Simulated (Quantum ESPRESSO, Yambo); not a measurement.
Al2O3 (Corundum), treated twice.

It takes space group R-3c (No. 167, trigonal). Conventional cell: a = 4.760 Å, b = 4.760 Å, c = 12.996 Å, α = 90.00°, β = 90.00°, γ = 120.00°. Al has 6 O at 1.85 to 1.97 Å nearest. Nearest to O lie 4 Al at 1.85 to 1.97 Å. Farther neighbours and most contacts between anions are not listed.

```xyz
10
Lattice="2.3802 1.3742 4.3319 -2.3802 1.3742 4.3319 0.0000 -2.7485 4.3319" Properties=species:S:1:pos:R:3 pbc="T T T"
Al    0.0000    0.0000    4.5765
Al    0.0000    0.0000    1.9213
Al    0.0000    0.0000    8.4191
Al    0.0000    0.0000   11.0743
O    -0.9203    1.3742    7.5808
O    -0.7300   -1.4841    7.5808
O     1.6503    0.1099    7.5808
O     0.9203   -1.3742    5.4148
O     0.7300    1.4841    5.4148
O    -1.6503   -0.1099    5.4148
```

The cell and positions come from the Crystallography Open Database and are kept as given unless a step says otherwise.

The first (Yambo, G0W0 on PBE, norm-conserving files, 4×4×4 mesh, 168 bands, screening to 136.1 eV, Godby-Needs plasmon pole) moved the gap on the mesh from 6.27 eV to 8.45 eV.

Q: What gap does the second give (Yambo, one-shot Hartree-Fock on PBE, norm-conserving files, 4×4×4 mesh, 168 bands, static)?

16.56 eV, that is +8.11 eV from the first. Without screening, exchange opens the gap far too much.

Wall times in the study that this comes from, which may hold more runs than are used here (Al2O3, 10 atoms, cutoff 72 Ry), all on 4 MPI ranks of Arm Neoverse V1, shared host:

| program | run | level | k-mesh | bands | screening cutoff | frequencies | wall time |
| --- | --- | --- | --- | --- | --- | --- | --- |
| Quantum ESPRESSO's pw.x | SCF | PBE | 6×6×6 | – | – | – | 68 s |
| Quantum ESPRESSO's pw.x | states at fixed density | PBE | 4×4×4 | 378 | – | – | 3.1 min |

Each time is that of one step. Some steps read the files of earlier runs, which need not all be listed here.

[Paths, hosts, dates, memory and timing lines, banners, echoed tables and standing remarks are left out of the program output.]

[Logs are printed without paths, hosts, clocks, repeated set-up lines and the standing remarks that a program may print on its own settings, such as how far it seeks lower states.]

[Runs of the session that timed out or met a known fault of the program may be left out.]

[Hosts, paths, dates, database ids (printed as entryN), source tags and the programs' standing remarks are cut or masked in the printed files.]

[This study's Quantum ESPRESSO runs used version 7.5.]
